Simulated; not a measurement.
**The vacancy V_Si in SiC (F-43m) at charge 0**

How does the lattice of SiC (F-43m) respond to V_Si at charge 0, and which states lie at the filling edge? The model is a cell of 64 host atoms with 1 Si taken out.

Program: an electronic-structure code. Level of theory: plane-wave PAW DFT, r2SCAN; relaxation and single points of a defect supercell. Results are calculated unless marked as measured.

## (1) The starting structure

The cell holds 63 atoms: 31 Si and 32 C. Its edges and angles: a = 8.713 Å, b = 8.713 Å, c = 8.713 Å, α = 90.0°, β = 90.0°, γ = 90.0°. It derives from SiC (space group F-43m). Nearest the centre at fractional (0.500, 0.500, 0.500): C31 at 1.89 Å, C46 at 1.89 Å, C53 at 1.89 Å, C8 at 1.89 Å, Si27 at 3.08 Å, Si28 at 3.08 Å, Si19 at 3.08 Å, Si12 at 3.08 Å.

As a file:

```xyz
63
Lattice="8.7132 0.0000 0.0000 0.0000 0.0000 -8.7132 0.0000 8.7132 0.0000" Properties=species:S:1:pos:R:3 pbc="T T T"
Si    0.0000    0.0000    0.0000
Si    0.0000    2.1783   -2.1783
Si    2.1783    2.1783    0.0000
Si    2.1783    0.0000   -2.1783
C     1.0891    3.2674   -1.0891
C     1.0891    1.0891   -3.2674
C     3.2674    1.0891   -1.0891
C     3.2674    3.2674   -3.2674
Si    0.0000    4.3566    0.0000
Si    0.0000    6.5349   -2.1783
Si    2.1783    6.5349    0.0000
Si    2.1783    4.3566   -2.1783
C     1.0891    7.6240   -1.0891
C     1.0891    5.4457   -3.2674
C     3.2674    5.4457   -1.0891
C     3.2674    7.6240   -3.2674
Si    0.0000    0.0000   -4.3566
Si    0.0000    2.1783   -6.5349
Si    2.1783    2.1783   -4.3566
Si    2.1783    0.0000   -6.5349
C     1.0891    3.2674   -5.4457
C     1.0891    1.0891   -7.6240
C     3.2674    1.0891   -5.4457
C     3.2674    3.2674   -7.6240
Si    0.0000    4.3566   -4.3566
Si    0.0000    6.5349   -6.5349
Si    2.1783    6.5349   -4.3566
Si    2.1783    4.3566   -6.5349
C     1.0891    7.6240   -5.4457
C     1.0891    5.4457   -7.6240
C     3.2674    5.4457   -5.4457
C     3.2674    7.6240   -7.6240
Si    4.3566    0.0000    0.0000
Si    4.3566    2.1783   -2.1783
Si    6.5349    2.1783    0.0000
Si    6.5349    0.0000   -2.1783
C     5.4457    3.2674   -1.0891
C     5.4457    1.0891   -3.2674
C     7.6240    1.0891   -1.0891
C     7.6240    3.2674   -3.2674
Si    4.3566    4.3566    0.0000
Si    4.3566    6.5349   -2.1783
Si    6.5349    6.5349    0.0000
Si    6.5349    4.3566   -2.1783
C     5.4457    7.6240   -1.0891
C     5.4457    5.4457   -3.2674
C     7.6240    5.4457   -1.0891
C     7.6240    7.6240   -3.2674
Si    4.3566    0.0000   -4.3566
Si    4.3566    2.1783   -6.5349
Si    6.5349    2.1783   -4.3566
Si    6.5349    0.0000   -6.5349
C     5.4457    3.2674   -5.4457
C     5.4457    1.0891   -7.6240
C     7.6240    1.0891   -5.4457
C     7.6240    3.2674   -7.6240
Si    4.3566    6.5349   -6.5349
Si    6.5349    6.5349   -4.3566
Si    6.5349    4.3566   -6.5349
C     5.4457    7.6240   -5.4457
C     5.4457    5.4457   -7.6240
C     7.6240    5.4457   -5.4457
C     7.6240    7.6240   -7.6240
```

Known beforehand: the electronic dielectric constant, 7.06, and the static one, 10.43, computed on the host (DFPT, PBEsol, on the r2SCAN cell), and a cell off the functional's own equilibrium shifts the ionic part.

The cell's shortest repeat is 8.7 Å.

Spin is on, and the cell's moment is fixed at 2 μB.

## (2) Relaxing the atoms, r2SCAN

Each atom starts 0.05 Å or so off its site in a random direction: a symmetric start keeps its symmetry, and would miss off-centre moves and Jahn–Teller distortions. Forces are taken at one point at (¼, ¼, ¼). The moment is locked at 2 μB to get this spin state; other moments, where tried, are runs of their own.

Contents of q0_M2.relax/input.yaml:

```yaml
crystal:
  lattice:
    - [4.35659249, 0.0, 0.0]
    - [0.0, 0.0, -4.35659249]
    - [0.0, 4.35659249, 0.0]
  atoms:
    - { symbol: Si, position: [0.0, 0.0, 0.0] }
    - { symbol: Si, position: [0.0, 0.5, 0.5] }
    - { symbol: Si, position: [0.5, 0.0, 0.5] }
    - { symbol: Si, position: [0.5, 0.5, 0.0] }
    - { symbol: C, position: [0.25, 0.25, 0.75] }
    - { symbol: C, position: [0.25, 0.75, 0.25] }
    - { symbol: C, position: [0.75, 0.25, 0.25] }
    - { symbol: C, position: [0.75, 0.75, 0.75] }
  supercell: [2, 2, 2]
  defects: [{ vacancy: 56 }]
basis:
  ecutwfc: 500
  xc_grid: 2
hamiltonian:
  xc: r2scan
  pseudopotentials: { kind: paw, paw: { folder: soft_1 } }
kpoints:
  mp_grid: { grid: [1, 1, 1], shift: [0.25, 0.25, 0.25] }
magnetization:
  spin_polarized: true
  initial_magnetization: 2
  spin_locking: { lock_magnetization: hard }
scf:
  occupations: { method: fixed }
  max_iter: 100
output:
  forces: true
  charged_corrections: { epsilon: 7.06, static_epsilon: 10.43 }
relax:
  f_tol: 0.02
  max_steps: 80
  random_displacement: { amplitude: 0.05, seed: 5001 }
checkpoint:
  write: "../q0_M2.relax.run"
  compress: false
  write_wavefunctions: true
  write_every: 100000
```

Command:

```sh
> dft run input.yaml --threads 8 --pin off --max-ram 15073MiB --backend cpu --events-out ev --progress --plain --runs-dir out
```

Numbers of over 12 decimals in the logs are rounded to 6 here.

Log:

```text
[... repeated set-up lines and file paths are left out, and long positions are rounded to six places ...]
Warning: This run holds its total moment fixed (magnetization.spin_locking.lock_magnetization: hard) and mixes its density by anderson or broyden (scf.mixing.algorithm, typed or taken by auto). [...]
Engine: dft, aarch64-unknown-linux-gnu
Pseudopotentials: kind: paw
Pseudopotential: Si, paw, valence charge 4, recommended cutoff 500 eV (meta_gga), soft_1/Si.paw
Pseudopotential: C, paw, valence charge 4, recommended cutoff 500 eV (meta_gga), soft_1/C.paw
Functional definition: r2SCAN
  parameter k0 = 0.174
  parameter k1 = 0.065
  parameter a1 = 4.9479
  exchange = r2scan_x(k0 = k0, k1 = k1, a1 = a1)
  correlation = r2scan_c
Crystal: 63 atoms, lattice volume = 661.501 Å³
Basis set: ecut = 500 eV, 16831 PW (Γ), exchange–correlation on 128×128×128 points (8 copies of the dense FFT grid, shifted against one another)
Bands: 190, of which v1, the nominal top of the filled ones, is band 126 counted from 1 (125 counted from 0)
Symmetry: 1 space group operations
k-points: 1
Non-local potential: Si, projectors of the file, l = 0: 2, l = 1: 2, l = 2: 1
Non-local potential: C, projectors of the file, l = 0: 2, l = 1: 2, l = 2: 1
PAW form: soft (Blöchl's): semilocal exchange-correlation on the pseudo side does not see the compensation charge
PAW frozen core: Si, regenerated for the run's functional (the file was generated under x = pbe(κ = 0.804, μ = 0.219515), c = pbe(β = 0.066725))
PAW frozen core: C, regenerated for the run's functional (the file was generated under x = pbe(κ = 0.804, μ = 0.219515), c = pbe(β = 0.066725))
PAW one-centre angular grid: Si, 302 points (default); XC on 160 Gauss nodes
PAW one-centre angular grid: C, 302 points (default); XC on 219 of its mesh's 2255 points in the sphere
Initial density: superposition of atomic densities (chi_scale 0.1, normalization cell)
Starting moments: Σ|m| = 2 μB on 63 of 63 sites
Initial wavefunctions: pseudopotential atomic-orbital guess
Functional: x = r2scan, c = r2scan; τ floored in thin density (d = 2e-4 eV/Å³)
SCF iter   1: F=—  HF=-27912.970707 eV  |F-HF|=—  |Δ(HF+E_count)|=         —  Δρ=7.13e-2 (↑7.13e-2 ↓7.13e-2)  dr2=1.63e2  dr2_τ=4.25e0  dr2_m=4.28e-1  M=2.000 μB ∫|m|=2.017 μB  β_m=1.20  ethr=3.10e-3  ⟨swp⟩=5.0  Hψ=1316  notcnv=0  defer=120
preconditioner: auto → Resta (q_TF=auto, 2.323 Å⁻¹)  ε∞=3.9  [insulator: Δε(μ)=0.181 eV  Ē_g=13.533 eV  n_scr=146 (ndim 8)  ℏωp=22.9 eV  f_vac=0.000  ε∞_Penn≈3.9]
spin=Collinear: Resta preconditioning applied to the charge; magnetization (m = ρ↑ − ρ↓) channel mixes plain (no charge-response kernel on spin).
SCF iter   2: F=—  HF=-27882.000510 eV  |F-HF|=—  |Δ(HF+E_count)|=    3.10e1  Δρ=4.17e-2 (↑4.15e-2 ↓4.17e-2)  dr2=5.39e1  dr2_τ=2.21e-1  dr2_m=1.71e-2  M=2.000 μB ∫|m|=2.314 μB  β_m=1.20  ethr=3.10e-3  ⟨swp⟩=3.5  Hψ=659  notcnv=0  defer=124  κ⁻¹=1.0e0(r=1)
SCF iter   3: F=—  HF=-27872.003371 eV  |F-HF|=—  |Δ(HF+E_count)|=    1.00e1  Δρ=1.60e-2 (↑1.60e-2 ↓1.57e-2)  dr2=4.65e0  dr2_τ=2.53e-2  dr2_m=1.40e-2  M=2.000 μB ∫|m|=2.480 μB  β_m=1.20  ethr=3.10e-3  ⟨swp⟩=3.0  Hψ=596  notcnv=0  defer=122  κ⁻¹=6.5e-2(r=2)
SCF iter   4: F=—  HF=-27872.517468 eV  |F-HF|=—  |Δ(HF+E_count)|=   5.14e-1  Δρ=1.04e-2 (↑1.04e-2 ↓1.03e-2)  dr2=1.61e0  dr2_τ=9.05e-3  dr2_m=5.44e-3  M=2.000 μB ∫|m|=2.438 μB  β_m=1.20  ethr=1.84e-3  ⟨swp⟩=3.0  Hψ=553  notcnv=0  defer=122  κ⁻¹=4.4e-3(r=3)
SCF iter   5: F=—  HF=-27872.845109 eV  |F-HF|=—  |Δ(HF+E_count)|=   3.28e-1  Δρ=2.80e-3 (↑2.80e-3 ↓2.32e-3)  dr2=8.56e-2  dr2_τ=2.19e-3  dr2_m=1.45e-2  M=2.000 μB ∫|m|=2.885 μB  β_m=1.20  ethr=6.39e-4  ⟨swp⟩=3.0  Hψ=465  notcnv=0  defer=123  κ⁻¹=6.9e-4(r=4)
SCF iter   6: F=—  HF=-27872.931031 eV  |F-HF|=—  |Δ(HF+E_count)|=   8.59e-2  Δρ=1.42e-3 (↑1.42e-3 ↓1.40e-3)  dr2=2.69e-2  dr2_τ=6.49e-4  dr2_m=5.66e-3  M=2.000 μB ∫|m|=3.239 μB  β_m=1.20  ethr=3.40e-5  ⟨swp⟩=4.0  Hψ=530  notcnv=0  defer=124  κ⁻¹=1.6e-4(r=5)
SCF iter   7: F=—  HF=-27872.957324 eV  |F-HF|=—  |Δ(HF+E_count)|=   2.63e-2  Δρ=7.98e-4 (↑7.75e-4 ↓7.98e-4)  dr2=1.15e-2  dr2_τ=1.39e-4  dr2_m=5.25e-4  M=2.000 μB ∫|m|=3.441 μB  β_m=1.20  ethr=1.07e-5  ⟨swp⟩=4.0  Hψ=601  notcnv=0  defer=124  κ⁻¹=6.3e-5(r=6)
SCF iter   8: F=—  HF=-27872.967741 eV  |F-HF|=—  |Δ(HF+E_count)|=   1.04e-2  Δρ=4.32e-4 (↑4.32e-4 ↓4.17e-4)  dr2=3.22e-3  dr2_τ=2.12e-5  dr2_m=8.24e-5  M=2.000 μB ∫|m|=3.533 μB  β_m=1.20  ethr=4.57e-6  ⟨swp⟩=3.5  Hψ=511  notcnv=0  defer=124  κ⁻¹=1.2e-5(r=7)
SCF iter   9: F=—  HF=-27872.973006 eV  |F-HF|=—  |Δ(HF+E_count)|=   5.26e-3  Δρ=1.71e-4 (↑1.66e-4 ↓1.71e-4)  dr2=5.38e-4  dr2_τ=3.85e-6  dr2_m=1.42e-5  M=2.000 μB ∫|m|=3.508 μB  β_m=1.20  ethr=1.28e-6  ⟨swp⟩=2.5  Hψ=625  notcnv=0  defer=124  κ⁻¹=3.0e-6(r=8)
SCF iter  10: F=—  HF=-27872.973281 eV  |F-HF|=—  |Δ(HF+E_count)|=   2.75e-4  Δρ=6.51e-5 (↑6.18e-5 ↓6.51e-5)  dr2=1.00e-4  dr2_τ=5.95e-7  dr2_m=1.08e-6  M=2.000 μB ∫|m|=3.514 μB  β_m=1.20  ethr=2.14e-7  ⟨swp⟩=2.0  Hψ=491  notcnv=0  defer=124  κ⁻¹=2.1e-6(r=8)
SCF iter  11: F=—  HF=-27872.973309 eV  |F-HF|=—  |Δ(HF+E_count)|=   2.87e-5  Δρ=3.35e-5 (↑2.88e-5 ↓3.35e-5)  dr2=2.00e-5  dr2_τ=1.95e-7  dr2_m=1.13e-6  M=2.000 μB ∫|m|=3.511 μB  β_m=1.20  ethr=3.98e-8  ⟨swp⟩=2.0  Hψ=479  notcnv=0  defer=124  κ⁻¹=5.1e-6(r=8)
SCF iter  12: F=-27872.973352 eV  HF=-27872.973341 eV  |F-HF|=1.11e-5  |Δ(HF+E_count)|=   3.18e-5  Δρ=1.58e-5 (↑1.54e-5 ↓1.58e-5)  dr2=4.82e-6  dr2_τ=3.52e-8  dr2_m=8.21e-8  M=2.000 μB ∫|m|=3.513 μB  ethr=3.97e-9  ⟨swp⟩=4.0  Hψ=1083  notcnv=0
SCF 1 converged in 12 iterations: F = -27872.973352 eV  dr2 = 4.82e-6
  greatest PAW one-centre occupation: 0.700 electrons in one spin orbital (limit 2), on the C atom at site 7 (counted from 0), in its partial waves of l = 0
relax step   1: F+E_penalty+E_count = -27872.97335235 eV  Δ(F+E_penalty+E_count) = +0.000e0 eV  max|allowed force component| = 2.284e0 eV/Å  Δτ_max = 0.0000 Å  (12 SCF iters, dr2 threshold 1.00e-5 eV, accepted)
[... the SCF cycles and remarks between the steps are left out from here to the last step ...]
relax step   2: F+E_penalty+E_count = -27875.26732497 eV  Δ(F+E_penalty+E_count) = -2.294e0 eV  max|allowed force component| = 1.261e0 eV/Å  Δτ_max = 0.1953 Å  (8 SCF iters, dr2 threshold 1.00e-4 eV, accepted)
relax step   3: F+E_penalty+E_count = -27875.79656932 eV  Δ(F+E_penalty+E_count) = -5.292e-1 eV  max|allowed force component| = 4.087e-1 eV/Å  Δτ_max = 0.1491 Å  (8 SCF iters, dr2 threshold 9.95e-5 eV, accepted)
relax step   4: F+E_penalty+E_count = -27875.91705085 eV  Δ(F+E_penalty+E_count) = -1.205e-1 eV  max|allowed force component| = 1.121e-1 eV/Å  Δτ_max = 0.0982 Å  (7 SCF iters, dr2 threshold 1.75e-5 eV, accepted)
relax step   5: F+E_penalty+E_count = -27875.91816984 eV  Δ(F+E_penalty+E_count) = -1.119e-3 eV  max|allowed force component| = 1.184e-1 eV/Å  Δτ_max = 0.0189 Å  (8 SCF iters, dr2 threshold 9.45e-7 eV, accepted)
relax step   6: F+E_penalty+E_count = -27875.92152735 eV  Δ(F+E_penalty+E_count) = -3.358e-3 eV  max|allowed force component| = 1.917e-3 eV/Å  Δτ_max = 0.0048 Å  (7 SCF iters, dr2 threshold 1.05e-6 eV, accepted)
iter 1 solved again at ethr=6.25e-11 eV; its pass at ethr=3.10e-3 eV (dr2=1.58e-7 eV) is discarded
SCF iter   1: F=—  HF=-27875.921527 eV  |F-HF|=—  |Δ(HF+E_count)|=         —  Δρ=2.69e-6 (↑2.69e-6 ↓2.65e-6)  dr2=1.58e-7  dr2_τ=1.17e-9  dr2_m=6.75e-9  M=2.000 μB ∫|m|=3.795 μB  β_m=1.20  ethr=6.25e-11  ⟨swp⟩=1.0  Hψ=884  notcnv=0  defer=121
SCF iter   2: F=-27875.921527 eV  HF=-27875.921527 eV  |F-HF|=2.02e-8  |Δ(HF+E_count)|=   4.20e-8  Δρ=1.86e-6 (↑1.83e-6 ↓1.86e-6)  dr2=8.80e-8  dr2_τ=3.98e-10  dr2_m=4.32e-10  M=2.000 μB ∫|m|=3.795 μB  ethr=3.97e-11  ⟨swp⟩=2.0  Hψ=1094  notcnv=0
SCF 7 converged in 2 iterations: F = -27875.921527 eV  dr2 = 8.80e-8
relax step   7: F+E_penalty+E_count = -27875.92152738 eV  Δ(F+E_penalty+E_count) = -2.293e-8 eV  max|allowed force component| = 1.950e-3 eV/Å  Δτ_max = 0.0000 Å  (2 SCF iters, accepted)
NSCF: frozen V_eff on 1 k-points
the band table was solved once a step of the walk had ended and its energy, with any forces and stress, was formed, with the checks that follow a solve (2216 applications of the Hamiltonian). They found nothing against the state; [...]
iter 1 solved again at ethr=3.49e-11 eV; its pass at ethr=3.10e-3 eV (dr2=8.79e-8 eV) is discarded
SCF iter   1: F=—  HF=-27875.921527 eV  |F-HF|=—  |Δ(HF+E_count)|=         —  Δρ=1.86e-6 (↑1.83e-6 ↓1.86e-6)  dr2=8.79e-8  dr2_τ=3.98e-10  dr2_m=4.32e-10  M=2.000 μB ∫|m|=3.795 μB  β_m=1.20  ethr=3.49e-11  ⟨swp⟩=1.0  Hψ=1058  notcnv=0
SCF iter   2: F=-27875.921527 eV  HF=-27875.921527 eV  |F-HF|=1.40e-8  |Δ(HF+E_count)|=   1.40e-8  Δρ=1.40e-6 (↑1.39e-6 ↓1.40e-6)  dr2=5.21e-8  dr2_τ=2.17e-10  dr2_m=5.14e-11  M=2.000 μB ∫|m|=3.795 μB  ethr=3.49e-11  ⟨swp⟩=3.0  Hψ=799  notcnv=0
SCF 8 converged in 2 iterations: F = -27875.921527 eV  dr2 = 5.21e-8
NSCF: frozen V_eff on 1 k-points
the band table was solved once a step of the walk had ended and its energy, with any forces and stress, was formed, with the checks that follow a solve (1359 applications of the Hamiltonian). They found nothing against the state; [...]
SCF converged after 2 iterations
Stability not checked: this state was not tested for a lower state beside it, because the mixer in use, unlike msr1, does not test its closes by its own steps (another_mixer; see scf.mixing.algorithm and scf.lower_state_search)
Magnetization: 2.0000 μB (127.0000 up, 125.0000 down)
Absolute magnetization: 3.8048 μB (∫|ρ↑−ρ↓|, with the PAW one-centre terms)
Spin contamination: 0.6210 ħ² per cell (⟨S²⟩ above its minimum at these occupations)
Per-site moments (μB) at R_I (Å): [(-2.5410782197417357e-5, 0.777178), (-0.000386284, 0.776178), (-0.000386734, 0.776179), [... 60 left out ...]
Free energy (F): -27875.921527 eV
Harris-Foulkes:  -27875.921527 eV  (|F-HF|=1.40e-8)
Internal energy: -27875.921527 eV  (E = F + TS)
E sigma→0 (E₀):  -27875.921527 eV
Fermi energy:    9.180417 (↑ 9.180417, ↓ 8.761606) eV
--- Per-component energies (eV) ---
  E_band       = 723.762213
  E_kinetic    = 4229.010244
  E_local      = -3282.451618  (includes V_loc(G=0)·N_el)
  E_nonlocal   = 1391.669559
  E_hartree    = 1111.425426
  E_xc         = -3188.676659
  E_vxc        = -3711.269648  (∫ρ·V_xc dr)
  E_paw        = -19319.354359  (= ΣΔE_a)
  E_vpaw       = -298.798056  (= ΣTr[D̂ρ^β])
  E_aug_tail   = 0.000450  (compensation charges beyond the density's cutoff)
  E_vtau       = 172.751762  (kinetic-family band-sum trace: ∫τ·v_τ [+ j·A + Jᵃ·Aᵃ] dr)
  E_ewald      = -8814.382380
  E_core_change = -3.162190  (= ΣΔE_core)
  E_smearing   = -0.000000  (= −TS)
  E_closure    = -0.000000  (closes the sum)
  Σ components = -27875.921527   (vs F -27875.921527, Δ=0.00e0)
--- Forces (eV/Å), atoms counted from 1 ---
  atom   1  Si     0.00048348     0.00026164    -0.00016577
  atom   2  Si     0.00028471     0.00124800     0.00012696
  [... 5 atoms left out ...]
  atom   8  C     -0.00098579    -0.00134309     0.00080073
  [... 3 atoms left out ...]
  atom  12  Si     0.00012218     0.00071735    -0.00006657
  [... 6 atoms left out ...]
  atom  19  Si     0.00139289     0.00130186     0.00074608
  [... 7 atoms left out ...]
  atom  27  Si     0.00009711     0.00017889     0.00079716
  atom  28  Si    -0.00054034    -0.00058688    -0.00085946
  [... 2 atoms left out ...]
  atom  31  C      0.00040132    -0.00010232    -0.00038064
  [... 12 atoms left out ...]
  atom  44  Si     0.00002912     0.00027120    -0.00077393
  [... 1 atom left out ...]
  atom  46  C      0.00080421    -0.00146722    -0.00033957
  [... 3 atoms left out ...]
  atom  50  Si    -0.00008747     0.00025777     0.00097688
  [... 2 atoms left out ...]
  atom  53  C     -0.00019492     0.00089829     0.00014020
  [... 10 atoms left out ...]
  max |Σ_I F_I| component: 3.29e-3 eV/Å
--- Band table (eV) ---
  k-point 0 ↑: bands = ["-6.8231", "-6.0558", "-6.0325", "-5.9001", [... 182 left out ...] "17.7644", "17.7728", "17.8046", "17.8189"]
  k-point 0 ↓: bands = ["-6.7900", "-6.0361", "-6.0042", "-5.8395", [... 182 left out ...] "17.7879", "17.7991", "17.8052", "17.8555"]
--- Relaxed structure (7 steps of the walk, 7 accepted, 0 SCFs on fresh bases) ---
  F+E_penalty+E_count = -27875.92152738 eV   max|allowed force component| = 1.950e-3 eV/Å
  atoms:
    - { symbol: Si, position: [0.000245, 0.000682, -0.000760] }
    - { symbol: Si, position: [0.000836, 0.250359, 0.248969] }
    [... 5 atoms left out ...]
    - { symbol: C, position: [0.361399, 0.361850, 0.359425] }
    [... 3 atoms left out ...]
    - { symbol: Si, position: [0.249657, 0.250097, 0.500360] }
    [... 6 atoms left out ...]
    - { symbol: Si, position: [0.249511, 0.502239, 0.248382] }
    [... 7 atoms left out ...]
    - { symbol: Si, position: [0.250471, 0.498852, 0.748826] }
    - { symbol: Si, position: [0.249636, 0.751492, 0.497706] }
    [... 2 atoms left out ...]
    - { symbol: C, position: [0.362667, 0.639426, 0.636593] }
    [... 12 atoms left out ...]
    - { symbol: Si, position: [0.751056, 0.250064, 0.497704] }
    [... 1 atom left out ...]
    - { symbol: C, position: [0.638992, 0.363098, 0.636599] }
    [... 3 atoms left out ...]
    - { symbol: Si, position: [0.497163, 0.750605, 0.249302] }
    [... 2 atoms left out ...]
    - { symbol: C, position: [0.636633, 0.637060, 0.362533] }
    [... 10 atoms left out ...]
```

Wall time 2.2 min (8 threads of Arm Neoverse N1, shared host); peak memory 2.1 GiB.

The steps of the relaxation:

| step | energy less that of the first step (eV) | largest force component (eV/Å) |
| --- | --- | --- |
| 1 | 0.0000 | 2.2840 |
| 2 | -2.2940 | 1.2615 |
| 3 | -2.8232 | 0.4087 |
| 4 | -2.9437 | 0.1121 |
| 5 | -2.9448 | 0.1184 |
| 6 | -2.9482 | 0.0019 |
| 7 | -2.9482 | 0.0019 |

The atoms that moved most (Å, from the sites as typed, ahead of the random displacement, the mean shift of all atoms taken out):

| atom | dx | dy | dz | length |
| --- | --- | --- | --- | --- |
| C8 | -0.120 | -0.128 | 0.120 | 0.212 |
| C46 | 0.121 | 0.109 | 0.109 | 0.196 |
| C31 | -0.109 | 0.109 | -0.121 | 0.195 |
| C53 | 0.100 | -0.101 | -0.100 | 0.174 |
| Si51 | 0.000 | 0.002 | 0.026 | 0.026 |
| Si50 | -0.026 | 0.002 | 0.000 | 0.026 |
| Si59 | 0.006 | 0.021 | -0.006 | 0.023 |
| Si57 | 0.013 | 0.007 | -0.009 | 0.017 |

The largest force component ends at 0.0019 eV/Å, within the tolerance of 0.02 eV/Å. The energy fell by 2.95 eV, counted from the randomly displaced start.

The atoms nearest to the centre after the run:

| atom | distance (Å) |
| --- | --- |
| C53 | 2.068 |
| C46 | 2.075 |
| C31 | 2.079 |
| C8 | 2.099 |
| Si42 | 3.068 |
| Si27 | 3.070 |
| Si12 | 3.082 |
| Si51 | 3.086 |
| Si44 | 3.087 |
| Si58 | 3.088 |
| Si50 | 3.089 |
| Si57 | 3.090 |
| Si34 | 3.091 |
| Si28 | 3.092 |
| Si59 | 3.093 |
| Si19 | 3.094 |

(Continued in part 2 of 2.)

[Logs are printed without paths, hosts, clocks, repeated set-up lines and the standing remarks that a program may print on its own settings, such as how far it seeks lower states.]

[Hosts, paths, dates, database ids (printed as entryN), source tags and the programs' standing remarks are cut or masked in the printed files.]

[A defect's name tells the site on which it was built; relaxed atoms can leave that site.]

[For some hosts the program warned that the k-mesh of the response run may be too coarse for force constants and the static dielectric constant; such warnings are not shown here.]
